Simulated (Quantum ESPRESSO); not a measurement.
**Core-hole calculation of the In K edge in InTe (Fm-3m)**

Aim: the near-edge shape at the In K edge of InTe (Fm-3m), and what the core hole does to it.

Calculated with Quantum ESPRESSO 7.5; X-ray absorption near-edge structure, plane-wave PAW PBEsol, one-electron final states by a Lanczos continued fraction.

Report form: the programs' logs are mostly left out.

## Step 1: The starting structure

The structure is cubic, space group Fm-3m (No. 225). The conventional cell has a = 6.160 Å, b = 6.160 Å, c = 6.160 Å, α = 90.00°, β = 90.00°, γ = 90.00°. Nearest to Te lie 6 In at 3.08 Å. Nearest to In lie 6 Te at 3.08 Å. Farther neighbours and most contacts between anions are not listed.

## Step 2: Ground state of the crystal

The ground state comes first: it tells whether the system has a gap, which decides how the excited electron is treated.

File scf.in:

```
&control
   calculation='scf', prefix='x', pseudo_dir='../pp', outdir='tmp', tprnfor=.true.
/
&system
   ibrav=0, nat=2, ntyp=2, nbnd=14
   ecutwfc=41, ecutrho=240
   occupations='smearing', smearing='mv', degauss=0.015
/
&electrons
   conv_thr=2.0e-08, electron_maxstep=120
   mixing_beta=0.5
/
ATOMIC_SPECIES
Te 1.0 Te.pbesol-n-kjpaw.UPF
In3 1.0 In.pbesol-dn-kjpaw.UPF
CELL_PARAMETERS angstrom
  0.00000000 3.08000000 3.08000000
  3.08000000 0.00000000 3.08000000
  3.08000000 3.08000000 0.00000000
ATOMIC_POSITIONS crystal
Te   0.50000000 0.50000000 0.50000000
In3  0.00000000 0.00000000 0.00000000
K_POINTS automatic
8 8 8 0 0 0
```

File Te.pbesol-n-kjpaw.ld1.in:

```
&input
   title='Te', zed=52., rel=1, iswitch=3, dft='PBESOL',
   config='[Kr] 5s2 5p4 4d10 5d-1'
/
&inputp
   file_pseudopw='Te.pbesol-n-kjpaw.UPF', author='',
   lpaw=.true.,
   pseudotype=3,
   lloc=-1,
   rcloc=2.1,
   which_augfun='PSQ',
   rmatch_augfun_nc=.true.,
   nlcc=.true.,
   new_core_ps=.true.,
   rcore=1.8,
   tm=.true.,
   lgipaw_reconstruction=.true., use_paw_as_gipaw=.true.
/
6
5S  1  0  2.00  0.00  1.70  2.10  0.0
5S  1  0  0.00  6.30  1.70  2.10  0.0
5P  2  1  4.00  0.00  1.60  2.30  0.0
5P  2  1  0.00  6.30  1.60  2.30  0.0
5D  3  2  0.00  0.50  1.60  2.40  0.0
5D  3  2  0.00  4.30  1.60  2.40  0.0
```

File In.pbesol-dn-kjpaw.ld1.in:

```
&input
   title='In', zed=49., rel=1, iswitch=3, dft='PBESOL',
   config='[Kr] 5s2 5p1 4d10'
/
&inputp
   file_pseudopw='In.pbesol-dn-kjpaw.UPF', author='',
   lpaw=.true.,
   pseudotype=3,
   lloc=-1,
   rcloc=1.9,
   which_augfun='PSQ',
   rmatch_augfun_nc=.true.,
   nlcc=.true.,
   new_core_ps=.true.,
   rcore=1.2,
   tm=.true.,
   lgipaw_reconstruction=.true., use_paw_as_gipaw=.true.
/
6
5S  1  0  2.00  0.00  1.80  2.00  0.0
5S  1  0  0.00  3.00  1.80  2.00  0.0
5P  2  1  1.00  0.00  1.90  2.50  0.0
5P  2  1  0.00  6.00  1.90  2.50  0.0
4D  3  2 10.00  0.00  1.40  1.70  0.0
4D  3  2  0.00  5.00  1.40  1.70  0.0
```

The run is started by

```sh
> OMP_NUM_THREADS=1 mpirun --oversubscribe --bind-to none -np 4 pw.x -nk 4 -in scf.in > scf.out
```

The job ended after 15 s (4 MPI ranks of Arm Neoverse N1, shared host; peak memory 0.07 GiB).

Absorbing atoms carry a label of their own (element plus a letter or digit), as the spectrum program needs them as separate species.

The mesh shows no gap, so the system is treated as a metal and the core electron is put at the Fermi level (neutral cell).

## Step 3: Spectrum without a core hole, In atom 2

Without a hole the spectrum is the empty density of states of the right symmetry on the absorber, weighted by matrix elements. It needs only the small cell and serves as the baseline.

The absorber has 6 Te at 3.08 Å (octahedral, site symmetry m-3m).

File xspectra.in:

```
&input_xspectra
   calculation='xanes_dipole', edge='K'
   prefix='x', outdir='tmp', xiabs=2, xe0=8.2757
   xonly_plot=.false., x_save_file='xanes.sav'
   xniter=3000, xcheck_conv=20, xerror=0.005
   xcoordcrys=.false., xepsilon(1)=1, xepsilon(2)=0, xepsilon(3)=0
/
&plot
   xnepoint=501, xemin=-10, xemax=70, terminator=.true., cut_occ_states=.true.
   xgamma=0.4
/
&pseudos
   filecore='../In.wfc'
/
&cut_occ
   cut_desmooth=0.1, cut_stepl=0.05, cut_stepu=0.05, cut_ierror=1e-5
/
7 7 7 0 0 0
```

The run is started by

```sh
> OMP_NUM_THREADS=1 mpirun --oversubscribe --bind-to none -np 4 xspectra.x -nk 4 -in xspectra.in > xspectra.out
```

It took 68 s on 4 MPI ranks; peak memory 0.07 GiB; 4.5 min of CPU time.

The core hole lives too briefly for so narrow a line (tabulated full width 7.9 eV). The run keeps xgamma small, and the tables are broadened afterwards: Lorentzian half width 3.96 eV (not a setting of the program: the run's 0.4 eV curve was folded afterwards with a further Lorentzian).

The In K spectrum, In atom 2, no core hole (energy from the energy zero of the input (xe0, at the border of filled and empty states); intensity scaled to a mean of 1 over the first 20 eV; folded afterwards to Lorentzian half width 3.96 eV; the points at xe0, where the cut of filled states can leave a spike, are interpolated):

```csv
E (eV),intensity
-2.0,0.42
-1.5,0.46
-1.0,0.51
-0.5,0.56
0.0,0.62
0.5,0.68
1.0,0.75
1.5,0.81
2.0,0.88
2.5,0.93
3.0,0.98
3.5,1.03
4.0,1.06
4.5,1.09
5.0,1.10
5.5,1.11
6.0,1.12
6.5,1.11
7.0,1.10
7.5,1.09
8.0,1.08
8.5,1.06
9.0,1.05
9.5,1.04
10.0,1.03
10.5,1.02
11.0,1.01
11.5,1.00
12.0,1.00
12.5,0.99
13.0,0.99
13.5,0.99
14.0,0.98
14.5,0.99
15.0,0.99
15.5,0.99
16.0,1.00
16.5,1.00
17.0,1.01
17.5,1.01
18.0,1.02
18.5,1.02
19.0,1.03
19.5,1.03
20.0,1.04
20.5,1.05
21.0,1.06
21.5,1.08
22.0,1.10
22.5,1.11
23.0,1.13
23.5,1.15
24.0,1.17
24.5,1.19
25.0,1.20
25.5,1.22
26.0,1.22
26.5,1.23
27.0,1.23
27.5,1.23
28.0,1.22
28.5,1.21
29.0,1.20
29.5,1.18
30.0,1.17
30.5,1.16
31.0,1.15
31.5,1.14
32.0,1.13
```

Main maxima below 30 eV (height): 5.8 eV (1.12) and 26.8 eV (1.23). A K edge sees empty p states on the absorber.

## Step 4: Reference energy of the supercell

The photon energy needs a difference of total energies, so the cell and mesh of the coming hole run are first run without a hole.

File scf.in:

```
&control
   calculation='scf', prefix='x', pseudo_dir='../pp', outdir='tmp', tprnfor=.true.
/
&system
   ibrav=0, nat=8, ntyp=2, nbnd=47
   ecutwfc=41, ecutrho=240
   occupations='smearing', smearing='mv', degauss=0.015
/
&electrons
   conv_thr=8.0e-08, electron_maxstep=120
   mixing_beta=0.5
/
ATOMIC_SPECIES
Te 1.0 Te.pbesol-n-kjpaw.UPF
In 1.0 In.pbesol-dn-kjpaw.UPF
CELL_PARAMETERS angstrom
  0.00000000 -6.16000000 0.00000000
  -6.16000000 0.00000000 0.00000000
  0.00000000 0.00000000 -6.16000000
ATOMIC_POSITIONS crystal
Te   0.50000000 0.50000000 0.50000000
Te   0.00000000 0.50000000 0.00000000
Te   0.50000000 0.00000000 0.00000000
Te   0.00000000 0.00000000 0.50000000
In   0.00000000 0.00000000 0.00000000
In   0.50000000 0.00000000 0.50000000
In   0.00000000 0.50000000 0.50000000
In   0.50000000 0.50000000 0.00000000
K_POINTS automatic
4 4 4 0 0 0
```

The run is started by

```sh
> OMP_NUM_THREADS=1 mpirun --oversubscribe --bind-to none -np 4 pw.x -nk 4 -in scf.in > scf.out
```

Elapsed: 52 s, on 4 MPI ranks; peak memory 0.22 GiB; 3.4 min of CPU time.

Reference energy: -1379160.221 eV with the cores included.

## Step 5: The atom with a core hole

The final state has one core electron fewer, so a PAW data set is made for an atom with that hole.

File In.pbesol-dn-kjpaw-1sch.ld1.in:

```
&input
   title='In', zed=49., rel=1, iswitch=3, dft='PBESOL',
   config='1s1 2s2 2p6 3s2 3p6 3d10 4s2 4p6 5s2 5p2 4d10'
/
&inputp
   file_pseudopw='In.pbesol-dn-kjpaw-1sch.UPF', author='',
   lpaw=.true.,
   pseudotype=3,
   lloc=-1,
   rcloc=1.9,
   which_augfun='PSQ',
   rmatch_augfun_nc=.true.,
   nlcc=.true.,
   new_core_ps=.true.,
   rcore=1.2,
   tm=.true.,
   zval=14,
   lgipaw_reconstruction=.true., use_paw_as_gipaw=.true.
/
6
5S  1  0  2.00  0.00  1.80  2.00  0.0
5S  1  0  0.00  3.00  1.80  2.00  0.0
5P  2  1  2.00  0.00  1.90  2.50  0.0
5P  2  1  0.00  6.00  1.90  2.50  0.0
4D  3  2  10.00  0.00  1.40  1.70  0.0
4D  3  2  0.00  5.00  1.40  1.70  0.0
```

The run is started by

```sh
> ld1.x < In.pbesol-dn-kjpaw-1sch.ld1.in > In.pbesol-dn-kjpaw-1sch.ld1.out
```

The job ended after 0.97 s (1 MPI rank; peak memory 0.13 GiB).

Removing the core electron and adding it to the valence shell costs the free atom 28045.0 eV.

## Step 6: Supercell with XCH, In atom 2

The holes are 6.2 Å apart. The excited electron is kept in the cell, where it fills the lowest empty states and screens the hole.

scf.in, as its differences from that of step 4:

```diff
@@ -4,3 +4,3 @@
 &system
-   ibrav=0, nat=8, ntyp=2, nbnd=47
+   ibrav=0, nat=8, ntyp=3, nbnd=48
    ecutwfc=41, ecutrho=240
@@ -14,2 +14,3 @@
 Te 1.0 Te.pbesol-n-kjpaw.UPF
+In0 1.0 In.pbesol-dn-kjpaw-1sch.UPF
 In 1.0 In.pbesol-dn-kjpaw.UPF
@@ -24,3 +25,3 @@
 Te   0.00000000 0.00000000 0.50000000
-In   0.00000000 0.00000000 0.00000000
+In0  0.00000000 0.00000000 0.00000000
 In   0.50000000 0.00000000 0.50000000
```

The run is started by

```sh
> OMP_NUM_THREADS=1 mpirun --oversubscribe --bind-to none -np 4 pw.x -nk 4 -in scf.in > scf.out
```

It took 53 s on 4 MPI ranks; peak memory 0.22 GiB; 3.5 min of CPU time.

Energy with the hole: -1351116.384 eV, cores included.

## Step 7: Spectrum with XCH, In atom 2

The Lanczos recursion gives the spectrum without computing empty bands; each polarisation needs a run of its own on the full k mesh. xe0 is set between filled and empty states, and states below it are cut, here at the Fermi level, which holds the excited electron. The file of filecore holds the core orbital, taken from the hole-free data set.

xspectra.in, as its differences from that of step 3:

```diff
@@ -2,3 +2,3 @@
    calculation='xanes_dipole', edge='K'
-   prefix='x', outdir='tmp', xiabs=2, xe0=8.2757
+   prefix='x', outdir='tmp', xiabs=2, xe0=8.4147
    xonly_plot=.false., x_save_file='xanes.sav'
@@ -17,2 +17,2 @@
 /
-7 7 7 0 0 0
+4 4 4 0 0 0
```

The run is started by

```sh
> OMP_NUM_THREADS=1 mpirun --oversubscribe --bind-to none -np 4 xspectra.x -nk 4 -in xspectra.in > xspectra.out
```

Wall time 1.7 min (4 MPI ranks); peak memory 0.17 GiB.

The In K spectrum, In atom 2, excited-electron core hole (neutral cell) (energy from the energy zero of the input (xe0, at the border of filled and empty states); intensity scaled to a mean of 1 over the first 20 eV; folded afterwards to Lorentzian half width 3.96 eV; the points at xe0, where the cut of filled states can leave a spike, are interpolated):

```csv
E (eV),intensity
-2.0,0.56
-1.5,0.62
-1.0,0.69
-0.5,0.76
0.0,0.84
0.5,0.92
1.0,0.99
1.5,1.06
2.0,1.11
2.5,1.16
3.0,1.19
3.5,1.21
4.0,1.22
4.5,1.21
5.0,1.20
5.5,1.18
6.0,1.15
6.5,1.12
7.0,1.09
7.5,1.06
8.0,1.03
8.5,1.01
9.0,0.99
9.5,0.97
10.0,0.96
10.5,0.95
11.0,0.94
11.5,0.94
12.0,0.93
12.5,0.92
13.0,0.91
13.5,0.91
14.0,0.90
14.5,0.90
15.0,0.90
15.5,0.90
16.0,0.90
16.5,0.90
17.0,0.90
17.5,0.90
18.0,0.90
18.5,0.90
19.0,0.90
19.5,0.91
20.0,0.92
20.5,0.93
21.0,0.94
21.5,0.95
22.0,0.96
22.5,0.98
23.0,0.99
23.5,1.00
24.0,1.00
24.5,1.01
25.0,1.01
25.5,1.01
26.0,1.01
26.5,1.00
27.0,0.99
27.5,0.98
28.0,0.96
28.5,0.95
29.0,0.93
29.5,0.92
30.0,0.91
30.5,0.90
31.0,0.89
31.5,0.88
32.0,0.87
```

Main maxima below 30 eV (height): 4.1 eV (1.22) and 25.2 eV (1.01). 

## Step 8: Spectrum with XCH, other settings, In atom 2

A test of how far the spectrum depends on this setting.

Changed against the first core-hole run: k mesh from sound to coarse.

xspectra.in, as its differences from that of step 7:

```diff
@@ -17,2 +17,2 @@
 /
-4 4 4 0 0 0
+3 3 3 0 0 0
```

It took 50 s on 4 MPI ranks; peak memory 0.17 GiB.

These settings depart from the first run's and aren't meant as converged.

The scaled spectrum changes by 1 % r.m.s. The highest intensity below 24 eV stays at 4.1 eV.

```csv
E (eV),first run,this run
-2.0,0.56,0.55
-0.5,0.76,0.76
1.0,0.99,1.00
2.5,1.16,1.16
4.0,1.22,1.21
5.5,1.18,1.18
7.0,1.09,1.09
8.5,1.01,1.01
10.0,0.96,0.95
11.5,0.94,0.93
13.0,0.91,0.92
14.5,0.90,0.90
16.0,0.90,0.89
17.5,0.90,0.89
19.0,0.90,0.91
20.5,0.93,0.94
22.0,0.96,0.96
23.5,1.00,0.98
25.0,1.01,1.00
26.5,1.00,1.00
28.0,0.96,0.97
29.5,0.92,0.92
31.0,0.89,0.88
```

## Step 9: What the core hole does

Both curves are counted from their own zero, so only the shift of weight within the empty states shows.

```csv
E (eV),no hole,XCH
-2.0,0.42,0.56
-1.0,0.51,0.69
0.0,0.62,0.84
1.0,0.75,0.99
2.0,0.88,1.11
3.0,0.98,1.19
4.0,1.06,1.22
5.0,1.10,1.20
6.0,1.12,1.15
7.0,1.10,1.09
8.0,1.08,1.03
9.0,1.05,0.99
10.0,1.03,0.96
11.0,1.01,0.94
12.0,1.00,0.93
13.0,0.99,0.91
14.0,0.98,0.90
15.0,0.99,0.90
16.0,1.00,0.90
17.0,1.01,0.90
18.0,1.02,0.90
19.0,1.03,0.90
20.0,1.04,0.92
21.0,1.06,0.94
22.0,1.10,0.96
23.0,1.13,0.99
24.0,1.17,1.00
25.0,1.20,1.01
26.0,1.22,1.01
27.0,1.23,0.99
28.0,1.22,0.96
29.0,1.20,0.93
30.0,1.17,0.91
31.0,1.15,0.89
32.0,1.13,0.87
```

With each curve scaled to its own mean, the area from −2 to 6 eV with the hole is 8.1 against 6.7, and the centre of weight from −1 to 20 eV moves by -0.7 eV: the hole pulls the absorber's empty states down.

## Step 10: Runs not followed above

These runs aren't followed: redraws of a spectrum that repeat one shown, runs with a planted fault or a state judged unsound, or a program's part that gave no sound spectrum.

| program | step | status | elapsed |
| --- | --- | --- | --- |
| Quantum ESPRESSO | no core hole, redrawn | converged | 6.3 s |
| Quantum ESPRESSO | spectrum with XCH, redrawn | converged | 1.7 s |
| Quantum ESPRESSO | spectrum with XCH, redrawn | converged | 1.7 s |

## Step 11: Summary of results

```yaml
absorber_and_edge: In K, atom 2 of the ground-state input (counted from 1)
surroundings: 6 Te at 3.08 Å (octahedral, site symmetry m-3m)
highest_intensity_below_24_ev: 4.1 eV above the zero, height 1.22
```

**Reading.** The In K edge of atom 2, with 6 Te at 3.08 Å (octahedral, site symmetry m-3m), has its highest intensity of the first 24 eV at 4.1 eV above the zero, 1.2 times the mean level of the first 20 eV (Lorentzian half width 3.96 eV (not a setting of the program: the run's 0.4 eV curve was folded afterwards with a further Lorentzian)). With each curve scaled to its own mean, the area from −2 to 6 eV with the hole is 8.1 against 6.7, and the centre of weight from −1 to 20 eV moves by -0.7 eV: the hole pulls the absorber's empty states down. The primitive cell holds an odd number of electrons, so a spin-paired run has to come out metallic; that is right for a metal, but some such compounds are magnetic or distorted insulators. The holes are only 6.2 Å apart, so the shape is probably not converged with cell size; no larger cell was run here. The structure is a published determination, not relaxed.

[Logs are printed without paths, hosts, clocks, repeated set-up lines and the standing remarks that a program may print on its own settings, such as how far it seeks lower states.]

[Hosts, paths, dates, database ids (printed as entryN), source tags and the programs' standing remarks are cut or masked in the printed files.]

[Lists of maxima count a maximum above −3 eV only where it reaches 4 % of the highest in the window and stands out from its surroundings by 2 % of it (1.5 % where it reaches 55 %); shoulders and weaker maxima are passed over, and of the rest the first, up to two pre-edge ones and the few strongest are named.]
